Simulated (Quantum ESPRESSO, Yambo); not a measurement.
SiC (Moissanite), treated twice.

```xyz
12
Lattice="3.0810 0.0000 0.0000 -1.5405 2.6682 0.0000 0.0000 0.0000 15.1248" Properties=species:S:1:pos:R:3 pbc="T T T"
Si    0.0000    0.0000    0.0000
Si    0.0000    0.0000    7.5624
Si    0.0000    1.7788    2.5168
Si    1.5405    0.8894   10.0792
Si    1.5405    0.8894    5.0350
Si    0.0000    1.7788   12.5974
C     0.0000    1.7788    0.6231
C     1.5405    0.8894    8.1855
C     1.5405    0.8894    3.1460
C     0.0000    1.7788   10.7084
C     0.0000    0.0000    5.6658
C     0.0000    0.0000   13.2282
```

The cell and positions come from the Crystallography Open Database and are kept as given unless a step says otherwise.

The first (Yambo, G0W0 on PBE, norm-conserving files, 6×6×1 mesh, 235 bands, screening to 136.1 eV, Godby-Needs plasmon pole) moved the gap on the mesh from 2.02 eV to 2.62 eV.

What gap does the second give (Yambo, one-shot Hartree-Fock on PBE, norm-conserving files, 6×6×1 mesh, 235 bands, static)?

8.55 eV, that is +5.93 eV from the first. Without screening, exchange opens the gap far too much.

The 6×6×1 mesh is coarse for this cell, which bears on the long-range parts of exchange and screening.

Wall times in the study that this comes from, which may hold more runs than are used here (SiC, 12 atoms, cutoff 74 Ry), on shared hosts:

| program | run | level | k-mesh | bands | screening cutoff | frequencies | hardware | wall time |
| --- | --- | --- | --- | --- | --- | --- | --- | --- |
| Quantum ESPRESSO's pw.x | SCF | PBE | 6×6×2 | – | – | – | 8 MPI ranks of AMD EPYC 7B13 (Zen 3) | 17 s |
| Quantum ESPRESSO's pw.x | states at fixed density | PBE | 6×6×1 | 542 | – | – | 8 MPI ranks of AMD EPYC 7B13 (Zen 3) | 64 s |

Each time is that of one step. Some steps read the files of earlier runs, which need not all be listed here.

[Paths, hosts, dates, memory and timing lines, banners, echoed tables and standing remarks are left out of the program output.]

[Logs are printed without paths, hosts, clocks, repeated set-up lines and the standing remarks that a program may print on its own settings, such as how far it seeks lower states.]

[Runs of the session that timed out or met a known fault of the program may be left out.]

[Hosts, paths, dates, database ids (printed as entryN), source tags and the programs' standing remarks are cut or masked in the printed files.]

[This study's Quantum ESPRESSO runs used version 7.5.]
